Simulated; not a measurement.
# InSe (model structure): what the settings do to the optical spectrum

Settings are changed, step by step, from a base run on InSe (model structure). The structure is a model built here, which may or may not match a known phase.

Calculated with an electronic-structure code; DFT, PBE, plane-wave PAW, default files, scalar-relativistic, independent-particle optical response without local fields.

Report form: the programs' logs are mostly left out.

## 1. The starting structure

The cell holds 4 atoms: 2 In and 2 Se. Its edges and angles: a = 6.963 Å, b = 4.020 Å, c = 34.062 Å, α = 90.0°, β = 90.0°, γ = 30.0°. All Ga replaced by In in a single layer of GaSe. Vacuum lies along c. The height across the vacuum is the one that the program set for its solve, not the one typed.

## 2. Relaxation

Spectra hang on bond lengths, so the cell is first brought to its minimum.

This step: DFT, PBE, plane-wave PAW, default files, scalar-relativistic, relaxation.

Contents of input.yaml:

```yaml
crystal:
  lattice:
    - [6.96341682, 0.0, 0.0]
    - [3.48170841, 2.01016529, 0.0]
    - [0.0, 0.0, 20.7757]
  atoms:
    - { symbol: In, position: [0.66666667, 0.0, 0.43990464] }
    - { symbol: In, position: [0.66666667, 0.0, 0.56009536] }
    - { symbol: Se, position: [0.0, 0.0, 0.37651637] }
    - { symbol: Se, position: [0.0, 0.0, 0.62348363] }
  periodic: [true, true, false]
kpoints:
  mp_grid: { grid: [13, 13, 1] }
scf:
  occupations: { method: fermi_dirac, width: 0.05 }
hamiltonian:
  xc: pbe
  pseudopotentials: { kind: paw }
output:
  forces: true
  stress: true
relax:
  f_tol: 0.02
  max_steps: 50
  cell: {}
```

Launch:

```
$ dft run input.yaml --threads 4 --pin off --max-ram 8192MiB --backend cpu --events-out ev --progress --plain --runs-dir out
```

Run time: 44 s. Hardware: 4 threads of Intel Xeon Platinum 8259CL at 2.50GHz (Skylake/Cascade Lake), shared host; peak memory 1.1 GiB; 2.7 min of CPU time.

With the open boundary the program solves in a cell lengthened to 34.1 Å along the normal; volumes below are of that cell.

The steps of the relaxation:

| step | energy less that of the first step (eV) | largest force component (eV/Å) | volume (Å³) |
| --- | --- | --- | --- |
| 1 | 0.0000 | 2.6683 | 476.78 |
| 2 | -0.3512 | 0.5311 | 484.32 |
| 3 | -0.3697 | 0.0955 | 487.11 |
| 4 | -0.3744 | 0.0319 | 490.63 |
| 5 | -0.3748 | 0.0006 | 492.07 |
| 6* | -0.3754 | 0.0007 | 492.07 |

Relaxation steps marked * repeat the geometry before them on a plane-wave basis chosen anew for their cell, so energy and pressure can jump there.

The run keeps the 12 symmetry operations that it works with, so distortions that break them were not tested.

| cell as run | before | after | change |
| --- | --- | --- | --- |
| a (Å) | 6.963 | 7.074 | +1.6 % |
| b (Å) | 4.020 | 4.084 | +1.6 % |

The atoms that moved most (Å, along periodic axes as changes of fractional coordinates times the final cell, across vacuum about the mean position):

| atom | dx | dy | dz | length |
| --- | --- | --- | --- | --- |
| In2 | 0.000 | 0.000 | 0.164 | 0.164 |
| In1 | 0.000 | 0.000 | -0.164 | 0.164 |
| Se3 | 0.000 | 0.000 | -0.122 | 0.122 |
| Se4 | 0.000 | 0.000 | 0.122 | 0.122 |

Final coordinates:

```cif
data_structure
_symmetry_space_group_name_H-M 'P 1'
_symmetry_Int_Tables_number 1
_cell_length_a 7.0742
_cell_length_b 4.0843
_cell_length_c 34.0618
_cell_angle_alpha 90.000
_cell_angle_beta 90.000
_cell_angle_gamma 30.000
_cell_volume 492.07
loop_
_atom_site_label
_atom_site_type_symbol
_atom_site_fract_x
_atom_site_fract_y
_atom_site_fract_z
_atom_site_occupancy
In1 In 0.66667 0.00000 0.26350 1
In2 In 0.66667 0.00000 0.34644 1
Se3 Se 0.00000 0.00000 0.22608 1
Se4 Se 0.00000 0.00000 0.38386 1
```

The relaxation ends with a largest force component of 7.2e-4 eV/Å.

## 3. Spectrum

The spectrum is a sum over vertical transitions between filled and empty bands at the fixed density, so many empty bands are needed.

This step: DFT, PBE, plane-wave PAW, default files, scalar-relativistic, independent-particle optical response without local fields.

Contents of input.yaml:

```yaml
crystal:
  lattice:
    - [7.0741549538, 0.0, 0.0]
    - [3.5370774769, 2.0421326334, 0.0]
    - [0.0, 0.0, 20.37]
  atoms:
    - { symbol: In, position: [0.6666666667, 0.0, 0.4306633401] }
    - { symbol: In, position: [0.6666666667, 0.0, 0.5693366599] }
    - { symbol: Se, position: [0.0, 0.0, 0.3680777748] }
    - { symbol: Se, position: [0.0, 0.0, 0.6319222252] }
kpoints:
  mp_grid: { grid: [13, 13, 1] }
scf:
  occupations: { method: fixed }
hamiltonian:
  xc: pbe
  pseudopotentials: { kind: paw }
output:
  optics:
    e_range: [0, 10]
    de: 0.05
    sigma: 0.1
    nscf_kmesh: { grid: [24, 24, 1] }
    bands: { spectra_wanted_up_to: 10 }
```

Wall time 88 s (4 threads); peak memory 1.9 GiB; 5.5 min of CPU time.

Numbers from this step:

* static polarisability along x: 5.099 Å
* onset (0.5 % absorbance, or the direct gap if higher): 1.855 eV
* strongest absorbance peak: 4.190 eV
* peak absorbance: 24.89 %
* least direct gap on the mesh: 1.470 eV
* bands summed: 63
* spectra valid up to: 14.84 eV
* program's estimate of the k-sum error in Im epsilon: 0.76 %
* electrons in the f-sum: 20.47

The absorbance of the free sheet, E ∥ x or y has structure finer than the step of the table below, so its rows give means over 0.5 eV, whole bins alone (the curve runs from 0 to 10 eV). Peaks (eV: height): 4.20: 24.9, 5.05: 16.7, 6.10: 21.4, 8.95: 9.56.

Absorbance of the free sheet, E ∥ x or y against photon energy; means over each step:

photon energy (eV), absorbance of the free sheet, E ∥ x or y (%) and a bar:
```
      1.5        0.0 
      2.0        1.8 ##
      2.5        2.7 ###
      3.0        7.0 #########
      3.5       16.7 #####################
      4.0       23.7 ##############################
      4.5       17.2 ######################
      5.0       14.4 ##################
      5.5       13.9 ##################
      6.0       18.5 #######################
      6.5       15.5 ####################
      7.0       10.6 #############
      7.5        8.5 ###########
      8.0        8.3 ###########
      8.5        5.8 #######
      9.0        7.7 ##########
      9.5        7.6 ##########
```

## 4. Uniaxial strain, x +4.0 %

Deforming the cell changes overlaps and with them gaps and oscillator strengths.

The cell differs from the one that the last finished run ended in (a 7.074 → 7.357 Å, b 4.084 → 4.207 Å, γ 30.0 → 29.0°).

input.yaml, the sections that differ from step 3:

```yaml
crystal:
  lattice:
    - [7.3571211519, 0.0, 0.0]
    - [3.678560576, 2.0421326334, 0.0]
    - [0.0, 0.0, 20.37]
  atoms:
    - { symbol: In, position: [0.6666666667, 0.0, 0.4306633401] }
    - { symbol: In, position: [0.6666666667, 0.0, 0.5693366599] }
    - { symbol: Se, position: [0.0, 0.0, 0.3680777748] }
    - { symbol: Se, position: [0.0, 0.0, 0.6319222252] }
output:
  optics:
    e_range: [0, 10]
    de: 0.05
    sigma: 0.1
    nscf_kmesh: { grid: [22, 22, 1] }
    bands: { spectra_wanted_up_to: 10 }
# kpoints, scf, hamiltonian: as in step 3
```

Wall time 0.03 s (4 threads); peak memory 0.045 GiB.

The run ended with an error.

The program's message: “Error: lattice basis is severely non-reduced: shortest translation is 4.0843 Å, but the {-1,0,1}³ search on the as-given basis sees 4.2074 Å — symmetry detection works on the as-given basis, and so do …”

## 5. Settings drawn wide

A setting or two is moved away from the usual value to see whether the spectrum cares.

Edit input.yaml of step 4 so:

```diff
@@ -2,4 +2,4 @@
   lattice:
-    - [7.3571211519, 0.0, 0.0]
-    - [3.678560576, 2.0421326334, 0.0]
+    - [7.0741549538, 0.0, 0.0]
+    - [3.5370774769, 2.0421326334, 0.0]
     - [0.0, 0.0, 20.37]
@@ -16,3 +16,3 @@
   xc: pbe
-  pseudopotentials: { kind: paw }
+  pseudopotentials: { kind: paw_fr }
 output:
@@ -22,3 +22,6 @@
     sigma: 0.1
-    nscf_kmesh: { grid: [22, 22, 1] }
+    nscf_kmesh: { grid: [24, 24, 1] }
     bands: { spectra_wanted_up_to: 10 }
+magnetization:
+  noncollinear: true
+  spin_orbit: true
```

It took 7.5 min on 4 threads; peak memory 4.6 GiB.

The run was cut off at the time limit after its SCF cycle had converged; no result of it is taken.

## 6. Another setting tried

In this try the input is made faulty on purpose, to show what that does.

Edit input.yaml of step 5 so:

```diff
@@ -14,5 +14,7 @@
   occupations: { method: fixed }
+  max_iter: 2
+  convergence: { accept_max_iter: true }
 hamiltonian:
   xc: pbe
-  pseudopotentials: { kind: paw_fr }
+  pseudopotentials: { kind: paw }
 output:
@@ -24,4 +26 @@
     bands: { spectra_wanted_up_to: 10 }
-magnetization:
-  noncollinear: true
-  spin_orbit: true
```

The job ended after 83 s (4 threads; peak memory 1.9 GiB).

The run stopped without converging, so none of its numbers is a property of the system.

The fault put into the input: a ground state stopped after two or three iterations (scf.convergence = {"accept_max_iter": true}).

The cure is to go back to the base run's input.

## 7. Biaxial strain, x +4.0 %, y +4.0 %

How does the response follow a deformation of the cell?

input.yaml, the sections that differ from step 6:

```yaml
crystal:
  lattice:
    - [7.3571211519, 0.0, 0.0]
    - [3.678560576, 2.1238179388, 0.0]
    - [0.0, 0.0, 20.37]
  atoms:
    - { symbol: In, position: [0.6666666667, 0.0, 0.4306633401] }
    - { symbol: In, position: [0.6666666667, 0.0, 0.5693366599] }
    - { symbol: Se, position: [0.0, 0.0, 0.3680777748] }
    - { symbol: Se, position: [0.0, 0.0, 0.6319222252] }
kpoints:
  mp_grid: { grid: [12, 12, 1] }
scf:
  occupations: { method: fixed }
# hamiltonian, output: as in step 6
```

Wall time 99 s (4 threads); peak memory 2 GiB.

This step gave:

- static polarisability along x: 5.313 Å
- onset (0.5 % absorbance, or the direct gap if higher): 1.580 eV
- strongest absorbance peak: 3.763 eV
- peak absorbance: 27.36 %
- least direct gap on the mesh: 1.065 eV
- bands summed: 64
- spectra valid up to: 14.69 eV
- program's estimate of the k-sum error in Im epsilon: 0.72 %
- electrons in the f-sum: 20.17

The atoms keep their fractional positions in the strained cell; they aren't relaxed.

The absorbance of the free sheet has structure finer than the step of the table below, so its rows give means over 0.5 eV, whole bins alone (the curve runs from 0 to 10 eV). Peaks (eV: height): base run 4.20: 24.9, 5.05: 16.7, 6.10: 21.4, 8.95: 9.56; biaxial strain, x +4.0 %, y +4.0 % 3.35: 22.7, 3.75: 27.3, 5.90: 19.8.

The runs together. Table of absorbance of the free sheet by photon energy; means over each step:

| photon energy (eV) | base run (%) | biaxial strain, x +4.0 %, y +4.0 % (%) |
| --- | --- | --- |
| 1.0 | 0 | 0 |
| 1.5 | 0.00122 | 0.598 |
| 2.0 | 1.80 | 2.77 |
| 2.5 | 2.72 | 3.44 |
| 3.0 | 6.99 | 9.66 |
| 3.5 | 16.7 | 21.3 |
| 4.0 | 23.7 | 19.0 |
| 4.5 | 17.2 | 14.2 |
| 5.0 | 14.4 | 13.5 |
| 5.5 | 13.9 | 11.2 |
| 6.0 | 18.5 | 16.9 |
| 6.5 | 15.5 | 12.2 |
| 7.0 | 10.6 | 8.86 |
| 7.5 | 8.50 | 7.55 |
| 8.0 | 8.30 | 6.98 |
| 8.5 | 5.77 | 5.64 |
| 9.0 | 7.70 | 7.32 |
| 9.5 | 7.59 | 6.63 |

The static polarisability goes from 5.10 to 5.31 Å, the least direct gap goes from 1.47 to 1.06 eV, the onset goes from 1.86 to 1.58 eV and the strongest peak goes from 4.19 to 3.76 eV, at about the same cost.

## 8. Scissors of 0.5 eV

The gap is opened by hand; the transitions move up and the static response falls.

Edit input.yaml of step 7 so:

```diff
@@ -2,4 +2,4 @@
   lattice:
-    - [7.3571211519, 0.0, 0.0]
-    - [3.678560576, 2.1238179388, 0.0]
+    - [7.0741549538, 0.0, 0.0]
+    - [3.5370774769, 2.0421326334, 0.0]
     - [0.0, 0.0, 20.37]
@@ -11,3 +11,3 @@
 kpoints:
-  mp_grid: { grid: [12, 12, 1] }
+  mp_grid: { grid: [13, 13, 1] }
 scf:
@@ -22,2 +22,3 @@
     sigma: 0.1
+    scissors: 0.5
     nscf_kmesh: { grid: [24, 24, 1] }
```

Run time: 85 s. Hardware: 4 threads; peak memory 1.9 GiB; 5.3 min of CPU time.

This step gave:

```
static polarisability along x                         : 4.564 Å
onset (0.5 % absorbance, or the direct gap if higher) : 2.344 eV
strongest absorbance peak                             : 4.689 eV
peak absorbance                                       : 26.92 %
least direct gap on the mesh                          : 1.970 eV
bands summed                                          : 60
spectra valid up to                                   : 14.81 eV
program's estimate of the k-sum error in Im epsilon   : 0.76 %
electrons in the f-sum                                : 20.06
```

The absorbance of the free sheet has structure finer than the step of the table below, so its rows give means over 0.5 eV, whole bins alone (the curve runs from 0 to 10 eV). Peaks (eV: height): base run 4.20: 24.9, 5.05: 16.7, 6.10: 21.4, 8.95: 9.56; scissors of 0.5 eV 4.70: 26.9, 5.55: 18.0, 6.60: 22.7, 9.45: 10.0.

The runs together. Absorbance of the free sheet against photon energy; means over each step:

| photon energy (eV) | base run (%) | scissors of 0.5 eV (%) |
| --- | --- | --- |
| 1.5 | 0.00122 | 0 |
| 2.0 | 1.80 | 0.00157 |
| 2.5 | 2.72 | 2.21 |
| 3.0 | 6.99 | 3.24 |
| 3.5 | 16.7 | 8.03 |
| 4.0 | 23.7 | 18.4 |
| 4.5 | 17.2 | 25.8 |
| 5.0 | 14.4 | 18.7 |
| 5.5 | 13.9 | 15.6 |
| 6.0 | 18.5 | 15.0 |
| 6.5 | 15.5 | 19.7 |
| 7.0 | 10.6 | 16.4 |
| 7.5 | 8.50 | 11.3 |
| 8.0 | 8.30 | 9.01 |
| 8.5 | 5.77 | 8.77 |
| 9.0 | 7.70 | 6.09 |
| 9.5 | 7.59 | 8.09 |

The static polarisability goes from 5.10 to 4.56 Å, the least direct gap goes from 1.47 to 1.97 eV, the onset goes from 1.86 to 2.34 eV and the strongest peak goes from 4.19 to 4.69 eV, at about the same cost.

## 9. The ladder

Missteps, static runs and runs along another axis are left out of this table.

Times are for 4 threads of Intel Xeon Platinum 8259CL at 2.50GHz (Skylake/Cascade Lake), shared host. The series side by side:

| no. | run | least direct gap on the mesh (eV) | static polarisability along x (Å) | onset (0.5 % absorbance, or the direct gap if higher) (eV) | strongest absorbance peak (eV) | time | memory (GiB) |
| --- | --- | --- | --- | --- | --- | --- | --- |
| 1 | spectrum | 1.470 | 5.099 | 1.855 | 4.190 | 88 s | 1.9 |
| 2 | biaxial strain, x +4.0 %, y +4.0 % | 1.065 | 5.313 | 1.580 | 3.763 | 99 s | 2.0 |
| 3 | scissors of 0.5 eV | 1.970 | 4.564 | 2.344 | 4.689 | 85 s | 1.9 |

## 10. Summary of results

```json
{"static polarisability along x": "5.10 Å", "onset (0.5 % absorbance, or the direct gap if higher)": "1.86 eV", "strongest absorbance peak": "4.19 eV", "peak absorbance": "24.9 %"}
```

The static polarisability, missteps apart, moves most in “scissors of 0.5 eV” (-11 %) and “biaxial strain, x +4.0 %, y +4.0 %” (+4 %). In the base run the highest peak of the absorbance is 24.9 % of normally incident light, at 4.19 eV (E ∥ x, up to 10 eV). Across the runs of step 9 the least direct gap on the mesh runs from 1.06 eV (biaxial strain, x +4.0 %, y +4.0 %) to 1.97 eV (scissors of 0.5 eV). Excitons and phonon-assisted transitions are missing, and so are local fields; PBE gaps are as a rule too small, which pulls the onset down and the polarisability up. In the base run ε includes the program's bounded estimate of what the bands above those summed add. Spin-orbit coupling is left out although heavy atoms are present. In the base run the cell is 20.4 Å high, and the in-plane polarisability is (ε − 1) times that height over 4π; a run in another cell uses its own height. Besides steps told in other documents, this task had 2 steps that the program refused or didn't finish and 1 step that ran out of time; those not told in a step above aren't shown.

[Logs are printed without paths, hosts, clocks, repeated set-up lines and the standing remarks that a program may print on its own settings, such as how far it seeks lower states.]

[Hosts, paths, dates, database ids (printed as entryN), source tags and the programs' standing remarks are cut or masked in the printed files.]
